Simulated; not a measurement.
**V_P in GaP (F-43m), charge 0**

Wanted: the geometry of V_P at charge 0 in GaP (F-43m), and the states that it brings. We take a cell of 54 host atoms with 1 P taken out.

Method: plane-wave PAW DFT, r2SCAN and HSE06; relaxation and single points of a defect supercell.

### Step 1. The starting structure

The cell holds 53 atoms: 27 Ga and 26 P. Its edges and angles: a = 11.565 Å, b = 11.565 Å, c = 11.565 Å, α = 60.0°, β = 60.0°, γ = 60.0°. It derives from GaP (space group F-43m). Nearest the centre at fractional (0.583, 0.583, 0.250): Ga48 at 2.36 Å, Ga44 at 2.36 Å, Ga32 at 2.36 Å, Ga50 at 2.36 Å, P27 at 3.85 Å, P10 at 3.85 Å, P22 at 3.85 Å, P35 at 3.85 Å.

Coordinates:

```xyz
53
Lattice="0.0000 8.1774 8.1774 8.1774 0.0000 8.1774 8.1774 8.1774 0.0000" Properties=species:S:1:pos:R:3 pbc="T T T"
Ga    0.0000    0.0000    0.0000
P     4.0887    4.0887    4.0887
Ga    2.7258    2.7258    0.0000
P     6.8145    6.8145    4.0887
Ga    5.4517    5.4517    0.0000
P     9.5404    9.5404    4.0887
Ga    2.7258    0.0000    2.7258
P     6.8145    4.0887    6.8145
Ga    5.4516    2.7258    2.7258
P     9.5403    6.8145    6.8145
Ga    8.1774    5.4517    2.7258
P    12.2662    9.5404    6.8145
Ga    5.4517    0.0000    5.4517
P     9.5404    4.0887    9.5404
Ga    8.1774    2.7258    5.4517
P    12.2662    6.8145    9.5404
Ga   10.9033    5.4517    5.4517
P    14.9920    9.5404    9.5404
Ga    0.0000    2.7258    2.7258
P     4.0887    6.8145    6.8145
Ga    2.7258    5.4516    2.7258
P     6.8145    9.5403    6.8145
Ga    5.4517    8.1774    2.7258
P     9.5404   12.2662    6.8145
Ga    2.7258    2.7258    5.4516
Ga    5.4516    5.4516    5.4516
P     9.5403    9.5403    9.5403
Ga    8.1774    8.1774    5.4516
P    12.2662   12.2662    9.5403
Ga    5.4517    2.7258    8.1774
P     9.5404    6.8145   12.2662
Ga    8.1774    5.4516    8.1774
P    12.2662    9.5403   12.2662
Ga   10.9033    8.1774    8.1774
P    14.9920   12.2662   12.2662
Ga    0.0000    5.4517    5.4517
P     4.0887    9.5404    9.5404
Ga    2.7258    8.1774    5.4517
P     6.8145   12.2662    9.5404
Ga    5.4517   10.9033    5.4517
P     9.5404   14.9920    9.5404
Ga    2.7258    5.4517    8.1774
P     6.8145    9.5404   12.2662
Ga    5.4516    8.1774    8.1774
P     9.5403   12.2662   12.2662
Ga    8.1774   10.9033    8.1774
P    12.2662   14.9920   12.2662
Ga    5.4517    5.4517   10.9033
P     9.5404    9.5404   14.9920
Ga    8.1774    8.1774   10.9033
P    12.2662   12.2662   14.9920
Ga   10.9033   10.9033   10.9033
P    14.9920   14.9920   14.9920
```

Screening for the image-charge correction: ε∞ = 10.68, ε0 = 12.72, computed on the host (DFPT, PBEsol).

The cell's shortest repeat is 11.6 Å.

The total moment is held at 1 μB.

### Step 2. Geometry, r2SCAN

Random displacements of about 0.05 Å break the site symmetry at the start, so that the relaxation can reach a distorted minimum if there is one. Forces are taken on a 2×2×2 shifted mesh. The electron count is odd, so at least one spin is unpaired; this run locks the moment at 1 μB.

q0_M1.relax/input.yaml reads:

```yaml
crystal:
  lattice:
    - [0.0, 2.7258125, 2.7258125]
    - [2.7258125, 0.0, 2.7258125]
    - [2.7258125, 2.7258125, 0.0]
  atoms:
    - { symbol: Ga, position: [0.0, 0.0, 0.0] }
    - { symbol: P, position: [0.75, 0.75, 0.75] }
  supercell: [3, 3, 3]
  defects: [{ vacancy: 25 }]
basis:
  ecutwfc: 500
  xc_grid: 2
hamiltonian:
  xc: r2scan
  pseudopotentials: { kind: paw, paw: { folder: soft_1 } }
kpoints:
  mp_grid: { grid: [2, 2, 2], shift: [0.5, 0.5, 0.5] }
magnetization:
  spin_polarized: true
  initial_magnetization: 1
  spin_locking: { lock_magnetization: hard }
scf:
  occupations: { method: fixed }
  max_iter: 80
output:
  forces: true
  charged_corrections:
    epsilon: 10.68
    static_epsilon: 12.72
    defect_position: [0.583333, 0.583333, 0.25]
relax:
  f_tol: 0.02
  max_steps: 60
  random_displacement: { amplitude: 0.05, seed: 4467 }
checkpoint:
  write: "../q0_M1.relax.run"
  compress: false
  write_wavefunctions: true
  write_every: 100000
```

Launch:

```console
dft run input.yaml --threads 32 --pin off --max-ram 84787MiB --backend cuda --events-out ev --progress --plain --runs-dir out --max-vram 78GiB
```

Numbers of over 12 decimals in the logs are rounded to 6 here.

The program printed:

```text
[... repeated set-up lines and file paths are left out, and long positions are rounded to six places ...]
Warning: This run holds its total moment fixed (magnetization.spin_locking.lock_magnetization: hard) and mixes its density by anderson or broyden (scf.mixing.algorithm, typed or taken by auto). [...]
Engine: dft, aarch64-unknown-linux-gnu
Pseudopotentials: kind: paw
Pseudopotential: Ga, paw, valence charge 13, recommended cutoff 500 eV (meta_gga), soft_1/Ga.paw
Pseudopotential: P, paw, valence charge 5, recommended cutoff 500 eV (meta_gga), soft_1/P.paw
Functional definition: r2SCAN
  parameter k0 = 0.174
  parameter k1 = 0.065
  parameter a1 = 4.9479
  exchange = r2scan_x(k0 = k0, k1 = k1, a1 = a1)
  correlation = r2scan_c
[...]
Crystal: 53 atoms, lattice volume = 1093.658 Å³
Basis set: ecut = 500 eV, 27725 PW (Γ), exchange–correlation on 180×180×180 points (8 copies of the dense FFT grid, shifted against one another)
Bands: 294, of which v1, the nominal top of the filled ones, is band 241 counted from 1 (240 counted from 0)
Symmetry: 1 space group operations
k-points: 4 of 8 (time reversal used)
Non-local potential: Ga, projectors of the file, l = 0: 2, l = 1: 2, l = 2: 3, l = 3: 1
Non-local potential: P, projectors of the file, l = 0: 2, l = 1: 2, l = 2: 1
PAW form: soft (Blöchl's): semilocal exchange-correlation on the pseudo side does not see the compensation charge
PAW frozen core: Ga, regenerated for the run's functional (the file was generated under x = pbe(κ = 0.804, μ = 0.219515), c = pbe(β = 0.066725))
PAW frozen core: P, regenerated for the run's functional (the file was generated under x = pbe(κ = 0.804, μ = 0.219515), c = pbe(β = 0.066725))
PAW one-centre angular grid: Ga, 590 points (default); XC on 160 Gauss nodes
PAW one-centre angular grid: P, 302 points (default); XC on 160 Gauss nodes
Initial density: superposition of atomic densities (chi_scale 0.1, normalization cell)
Starting moments: Σ|m| = 1 μB on 53 of 53 sites
Initial wavefunctions: pseudopotential atomic-orbital guess
[...]
Functional: x = r2scan, c = r2scan; τ floored in thin density (d = 2e-4 eV/Å³)
SCF iter   1: F=—  HF=-122100.052102 eV  |Δ(HF+E_count)|=         —  Δρ=2.48e-2 (↑2.34e-2 ↓2.48e-2)  dr2=2.23e1  dr2_τ=1.28e-1  dr2_m=3.71e-2  M=1.000 μB ∫|m|=1.046 μB  Hψ=8520
preconditioner: auto → Resta (q_TF=auto, 2.379 Å⁻¹)  ε∞=4.0  [insulator: Δε(μ)=0.178 eV  Ē_g=14.199 eV  n_scr=258 (ndim 8)  ℏωp=24.6 eV  f_vac=0.000  ε∞_Penn≈4.0]
spin=Collinear: Resta preconditioning applied to the charge; magnetization (m = ρ↑ − ρ↓) channel mixes plain (no charge-response kernel on spin).
SCF iter   2: F=—  HF=-122099.029406 eV  |Δ(HF+E_count)|=    1.02e0  Δρ=1.82e-2 (↑1.82e-2 ↓1.80e-2)  dr2=1.10e1  dr2_τ=1.40e-2  dr2_m=1.16e-3  M=1.000 μB ∫|m|=1.179 μB  Hψ=2618  κ⁻¹=1.0e0(r=1)
[...]
SCF iter  11: F=-122099.396459 eV  HF=-122099.396453 eV  |Δ(HF+E_count)|=   1.05e-5  Δρ=1.15e-5 (↑1.15e-5 ↓1.15e-5)  dr2=2.68e-6  dr2_τ=2.76e-8  dr2_m=2.36e-8  M=1.000 μB ∫|m|=1.184 μB  Hψ=6257
SCF 1 converged in 11 iterations: F = -122099.396459 eV  dr2 = 2.68e-6
  greatest PAW one-centre occupation: 0.993 electrons in one spin orbital (limit 2), on the Ga atom at site 43 (counted from 0), in its partial waves of l = 2
relax step   1: F+E_penalty+E_count = -122099.39645947 eV  Δ(F+E_penalty+E_count) = +0.000e0 eV  max|allowed force component| = 1.220e0 eV/Å  Δτ_max = 0.0000 Å  (11 SCF iters, dr2 threshold 1.00e-5 eV, accepted)
[... the SCF cycles and remarks between the steps are left out from here to the last step ...]
relax step   2: F+E_penalty+E_count = -122100.07709934 eV  Δ(F+E_penalty+E_count) = -6.806e-1 eV  max|allowed force component| = 4.486e-1 eV/Å  Δτ_max = 0.1380 Å  (7 SCF iters, dr2 threshold 9.30e-5 eV, accepted)
relax step   3: F+E_penalty+E_count = -122100.17690241 eV  Δ(F+E_penalty+E_count) = -9.980e-2 eV  max|allowed force component| = 4.479e-2 eV/Å  Δτ_max = 0.0471 Å  (8 SCF iters, dr2 threshold 1.26e-5 eV, accepted)
relax step   4: F+E_penalty+E_count = -122100.17774843 eV  Δ(F+E_penalty+E_count) = -8.460e-4 eV  max|allowed force component| = 1.964e-2 eV/Å  Δτ_max = 0.0857 Å  (12 SCF iters, accepted)
[...]
SCF 5 converged in 10 iterations: F = -122100.178654 eV  dr2 = 3.13e-8
relax step   5: F+E_penalty+E_count = -122100.17865410 eV  Δ(F+E_penalty+E_count) = -9.057e-4 eV  max|allowed force component| = 8.883e-3 eV/Å  Δτ_max = 0.0390 Å  (10 SCF iters, accepted)
[...]
NSCF: frozen V_eff on 4 k-points
the band table was solved once a step of the walk had ended and its energy, with any forces and stress, was formed, with the checks that follow a solve (11446 applications of the Hamiltonian). They found nothing against the state; [...]
[...]
iter 1 solved again at ethr=6.58e-12 eV; its pass at ethr=3.10e-3 eV (dr2=3.17e-8 eV) is discarded
SCF iter   1: F=—  HF=-122100.178654 eV  |Δ(HF+E_count)|=         —  Δρ=7.93e-7 (↑7.93e-7 ↓7.26e-7)  dr2=3.14e-8  dr2_τ=4.11e-11  dr2_m=4.59e-10  M=1.000 μB ∫|m|=1.198 μB  Hψ=8475
[...]
SCF iter   2: F=-122100.178654 eV  HF=-122100.178654 eV  |Δ(HF+E_count)|=   5.92e-9  Δρ=5.80e-7 (↑5.80e-7 ↓5.72e-7)  dr2=1.87e-8  dr2_τ=2.29e-11  dr2_m=7.46e-11  M=1.000 μB ∫|m|=1.198 μB  Hψ=4940
SCF 6 converged in 2 iterations: F = -122100.178654 eV  dr2 = 1.87e-8
[...]
NSCF: frozen V_eff on 4 k-points
the band table was solved once a step of the walk had ended and its energy, with any forces and stress, was formed, with the checks that follow a solve (8446 applications of the Hamiltonian). They found nothing against the state; [...]
SCF converged after 2 iterations
Stability not checked: this state was not tested for a lower state beside it, because the mixer in use, unlike msr1, does not test its closes by its own steps (another_mixer; see scf.mixing.algorithm and scf.lower_state_search)
Magnetization: 1.0000 μB (241.0000 up, 240.0000 down)
Absolute magnetization: 1.1577 μB (∫|ρ↑−ρ↓|, with the PAW one-centre terms)
Spin contamination: 0.0068 ħ² per cell (⟨S²⟩ above its minimum at these occupations)
Per-site moments (μB) at R_I (Å): [(9.582394525614287e-5, 0.973616), (0.000353335, 0.973469), (0.00926936, 0.973506), [... 6 left out ...]
Free energy (F): -122100.178654 eV
Harris-Foulkes:  -122100.178654 eV  (|F-HF|=8.11e-9)
Internal energy: -122100.178654 eV  (E = F + TS)
E sigma→0 (E₀):  -122100.178654 eV
Fermi energy:    7.766535 (↑ 7.854182, ↓ 6.450599) eV
--- Per-component energies (eV) ---
  E_band       = -1921.028225
  E_kinetic    = 4781.141980
  E_local      = -45419.005764  (includes V_loc(G=0)·N_el)
  E_nonlocal   = -1632.816388
  E_hartree    = 27522.050684
  E_xc         = -3319.869086
  E_vxc        = -3250.591035  (∫ρ·V_xc dr)
  E_paw        = -68897.327747  (= ΣΔE_a)
  E_vpaw       = -11600.431548  (= ΣTr[D̂ρ^β])
  E_aug_tail   = 0.000837  (compensation charges beyond the density's cutoff)
  E_vtau       = 156.572971  (kinetic-family band-sum trace: ∫τ·v_τ [+ j·A + Jᵃ·Aᵃ] dr)
  E_ewald      = -35114.358508
  E_core_change = -19.994662  (= ΣΔE_core)
  E_smearing   = -0.000000  (= −TS)
  E_closure    = -0.000000  (closes the sum)
  Σ components = -122100.178654   (vs F -122100.178654, Δ=0.00e0)
--- Forces (eV/Å), atoms counted from 1 ---
  atom   1  Ga    -0.00006842     0.00167706     0.00067256
  atom   2  P      0.00118170     0.00238354     0.00379570
  [... 4 atoms left out ...]
  [... 47 more lines of this table ...]
  max |Σ_I F_I| component: 6.40e-4 eV/Å
--- Band table (eV; the first three rows and the last of 8) ---
  k-point 0 ↑: bands = ["-8.4264", "-8.4260", "-8.4211", "-8.4069", "-8.4066", "-8.4062", "-8.3943", "-8.3941", "-8.3934", "-8.3885", [... rest cut ...]
  k-point 1 ↑: bands = ["-8.4295", "-8.4264", "-8.4211", "-8.4092", "-8.4077", "-8.4054", "-8.3993", "-8.3946", "-8.3890", "-8.3886", [... rest cut ...]
--- Relaxed structure (5 steps of the walk, 5 accepted, 0 SCFs on fresh bases) ---
  F+E_penalty+E_count = -122100.17865410 eV   max|allowed force component| = 8.883e-3 eV/Å
  atoms:
    - { symbol: Ga, position: [-0.000821, 0.001378, -0.000700] }
    - { symbol: P, position: [0.248841, 0.250929, 0.249677] }
    [... 4 atoms left out ...]
  [... 47 more lines of this table ...]
```

Elapsed: 15 s, on 1 × NVIDIA GB200 with 32 threads of Arm Neoverse V2, shared host; peak memory 5 GiB; 76 s of CPU time.

Relaxation path:

| step | energy less that of the first step (eV) | largest force component (eV/Å) |
| --- | --- | --- |
| 1 | 0.0000 | 1.2199 |
| 2 | -0.6806 | 0.4486 |
| 3 | -0.7804 | 0.0448 |
| 4 | -0.7813 | 0.0196 |
| 5 | -0.7822 | 0.0089 |

The atoms that moved most (Å, from the sites as typed, ahead of the random displacement, the mean shift of all atoms taken out):

| atom | dx | dy | dz | length |
| --- | --- | --- | --- | --- |
| Ga48 | 0.088 | 0.086 | -0.101 | 0.159 |
| Ga32 | -0.097 | 0.080 | 0.082 | 0.150 |
| Ga44 | 0.078 | -0.092 | 0.078 | 0.143 |
| Ga50 | -0.034 | -0.033 | -0.031 | 0.057 |
| P47 | 0.026 | -0.004 | -0.029 | 0.039 |
| P35 | -0.002 | 0.025 | -0.028 | 0.038 |
| P10 | -0.028 | -0.004 | 0.024 | 0.037 |
| P14 | -0.028 | 0.023 | -0.002 | 0.037 |

The largest force component ends at 0.0089 eV/Å, within the tolerance of 0.02 eV/Å. The energy fell by 0.78 eV, counted from the randomly displaced start.

The atoms nearest to the centre after the run:

| atom | distance (Å) |
| --- | --- |
| Ga48 | 2.202 |
| Ga44 | 2.207 |
| Ga32 | 2.221 |
| Ga50 | 2.305 |
| P37 | 3.807 |
| P47 | 3.811 |
| P22 | 3.813 |
| P20 | 3.819 |
| P29 | 3.822 |
| P10 | 3.823 |
| P35 | 3.824 |
| P8 | 3.830 |
| P14 | 3.831 |
| P43 | 3.835 |
| P27 | 3.838 |
| P31 | 3.846 |

### Step 3. Single point

This run also reports how far each state near the gap is spread, and the spin density at the nuclei.

q0_M1.semi/input.yaml reads:

```yaml
crystal:
  checkpoint: "../q0_M1.relax.run"
  host: checkpoint
basis:
  ecutwfc: 500
  xc_grid: 2
hamiltonian:
  xc: r2scan
  pseudopotentials: { kind: paw, paw: { folder: soft_1 } }
kpoints:
  mp_grid: { grid: [2, 2, 2], shift: [0.5, 0.5, 0.5] }
magnetization:
  spin_polarized: true
  initial_magnetization: 1
  spin_locking: { lock_magnetization: hard }
scf:
  occupations: { method: fixed }
  max_iter: 80
output:
  forces: true
  charged_corrections:
    epsilon: 10.68
    static_epsilon: 12.72
    defect_position: [0.583333, 0.583333, 0.25]
  eigenvalues: true
  eigenstates: { localisation: true }
  efg: {}
checkpoint:
  read: "../q0_M1.relax.run"
  write: "../q0_M1.semi.run"
  compress: false
  write_wavefunctions: false
  write_every: 100000
```

The program printed:

```text
[...]
crystal.checkpoint: the structure is that of <dir>, a `relax` run, at its step 5: its result, under r2scan at a charge of 0 e; 53 atoms read, 0 with a starting moment; crystal.structure_sha256 for this input is
[...]
device memory: the entry about to start is reckoned to put 24.7 GiB on a device that reports 180.7 GiB free (of which the cap on the GPU budget leaves the run 78.0 GiB)
GPU FFT provider: cuFFT
GPU libraries: cuBLAS 13.8.1, cuFFT 12.4.0, cuSOLVER 12.3.2
GPU matrix products: emulated (plane waves: as basis.precision tells), large ones in fixed point in workspaces of 1.00 GiB
Crystal: 53 atoms, lattice volume = 1093.658 Å³
Basis set: ecut = 500 eV, 27725 PW (Γ), exchange–correlation on 180×180×180 points (8 copies of the dense FFT grid, shifted against one another)
Bands: 294, of which v1, the nominal top of the filled ones, is band 241 counted from 1 (240 counted from 0)
Symmetry: 1 space group operations
[...]
k-points: 4 of 8 (time reversal used)
[...]
Stability of the state it starts from, as read at its close in the collinear treatment: not read, because the mixer in use, unlike msr1, does not test its closes by its own steps (another_mixer); its run was given moments
Starting moments: Σ|m| = 1 μB on 53 of 53 sites; this step starts from the density that it was given
[...]
GPU buffer pool allocated for 729000 grid points (all kernels)
GPU transforms: local potential and band sums: pruned to the plane-wave sphere, on 90×90×90
[...]
SCF iter   1: F=—  HF=-122100.178654 eV  |Δ(HF+E_count)|=         —  Δρ=5.80e-7 (↑5.80e-7 ↓5.72e-7)  dr2=1.86e-8  dr2_τ=2.29e-11  dr2_m=7.55e-11  M=1.000 μB ∫|m|=1.198 μB  Hψ=5832
[...]
SCF iter   2: F=-122100.178654 eV  HF=-122100.178654 eV  |Δ(HF+E_count)|=   4.28e-9  Δρ=4.54e-7 (↑4.54e-7 ↓4.45e-7)  dr2=1.16e-8  dr2_τ=1.39e-11  dr2_m=1.90e-11  M=1.000 μB ∫|m|=1.198 μB  Hψ=4302
SCF 1 converged in 2 iterations: F = -122100.178654 eV  dr2 = 1.16e-8
[...]
this state was not tested for a lower state beside it, because the mixer in use, unlike msr1, does not test its closes by its own steps (another_mixer; see scf.mixing.algorithm and scf.lower_state_search)
SCF converged after 2 iterations
Magnetization: 1.0000 μB (241.0000 up, 240.0000 down)
Absolute magnetization: 1.1577 μB (∫|ρ↑−ρ↓|, with the PAW one-centre terms)
[...]
Per-site moments (μB) at R_I (Å): [(9.58213121202003e-5, 0.973616), (0.000353368, 0.973469), (0.00926929, 0.973506), [... 6 left out ...]
Free energy (F): -122100.178654 eV
[...]
Internal energy: -122100.178654 eV  (E = F + TS)
E sigma→0 (E₀):  -122100.178654 eV
Fermi energy:    7.766538 (↑ 7.854182, ↓ 6.450599) eV
[...]
--- Forces (eV/Å), atoms counted from 1 ---
  atom   1  Ga    -0.00006840     0.00167726     0.00067281
  atom   2  P      0.00118093     0.00238367     0.00379499
  [... 4 atoms left out ...]
  [... 47 more lines of this table ...]
  max |Σ_I F_I| component: 6.44e-4 eV/Å
--- PAW observables at the nuclei: V_zz in 10²¹ V/m², potentials from the cell's mean, atoms counted from 1 ---
  [...]
--- Band table (eV; the first three rows and the last of 8) ---
[...]
```

Wall time 6.6 s (1 × NVIDIA GB200 with 32 threads); peak memory 3.2 GiB; 1.7 min of CPU time.

States next to the filling edge at the first k-point, on the run's own zero (eigenstates.tsv). The participation number counts the atoms that a state is spread over, of 53; bands count from 0.

| spin | band | energy (eV) | occupation | participation | largest share on | share |
| --- | --- | --- | --- | --- | --- | --- |
| down | 234 | 5.755 | 1.00 | 38.6 | P35 | 0.04 |
| down | 235 | 5.901 | 1.00 | 37.6 | Ga48 | 0.06 |
| down | 236 | 5.951 | 1.00 | 38.8 | P6 | 0.04 |
| down | 237 | 5.951 | 1.00 | 38.8 | P35 | 0.04 |
| down | 238 | 6.450 | 1.00 | 37.3 | P4 | 0.04 |
| down | 239 | 6.451 | 1.00 | 37.3 | P41 | 0.04 |
| down | 240 | 8.155 | 0.00 | 8.1 | Ga50 | 0.31 |
| down | 241 | 8.637 | 0.00 | 12.9 | Ga48 | 0.22 |
| down | 242 | 8.642 | 0.00 | 12.9 | Ga32 | 0.17 |
| down | 243 | 8.854 | 0.00 | 47.6 | Ga25 | 0.03 |
| down | 244 | 8.952 | 0.00 | 50.6 | Ga50 | 0.03 |
| up | 235 | 5.833 | 1.00 | 45.8 | Ga48 | 0.03 |
| up | 236 | 5.934 | 1.00 | 38.9 | P6 | 0.04 |
| up | 237 | 5.934 | 1.00 | 38.9 | P35 | 0.04 |
| up | 238 | 6.431 | 1.00 | 36.8 | P18 | 0.04 |
| up | 239 | 6.431 | 1.00 | 36.8 | P41 | 0.04 |
| up | 240 | 7.854 | 1.00 | 7.5 | Ga50 | 0.32 |
| up | 241 | 8.348 | 0.00 | 9.5 | Ga44 | 0.26 |
| up | 242 | 8.350 | 0.00 | 9.6 | Ga32 | 0.24 |
| up | 243 | 8.846 | 0.00 | 48.0 | Ga25 | 0.03 |
| up | 244 | 8.929 | 0.00 | 51.4 | Ga44 | 0.03 |
| up | 245 | 8.930 | 0.00 | 51.5 | Ga1 | 0.03 |

The largest moments in the atoms' spheres: Ga44 0.06, Ga32 0.06, Ga48 0.06, Ga50 0.05, P8 0.02, P29 0.02 μB.

(Continued in part 2 of 2.)

[Logs are printed without paths, hosts, clocks, repeated set-up lines and the standing remarks that a program may print on its own settings, such as how far it seeks lower states.]

[Hosts, paths, dates, database ids (printed as entryN), source tags and the programs' standing remarks are cut or masked in the printed files.]

[A defect's name tells the site on which it was built; relaxed atoms can leave that site.]

[For some hosts the program warned that the k-mesh of the response run may be too coarse for force constants and the static dielectric constant; such warnings are not shown here.]
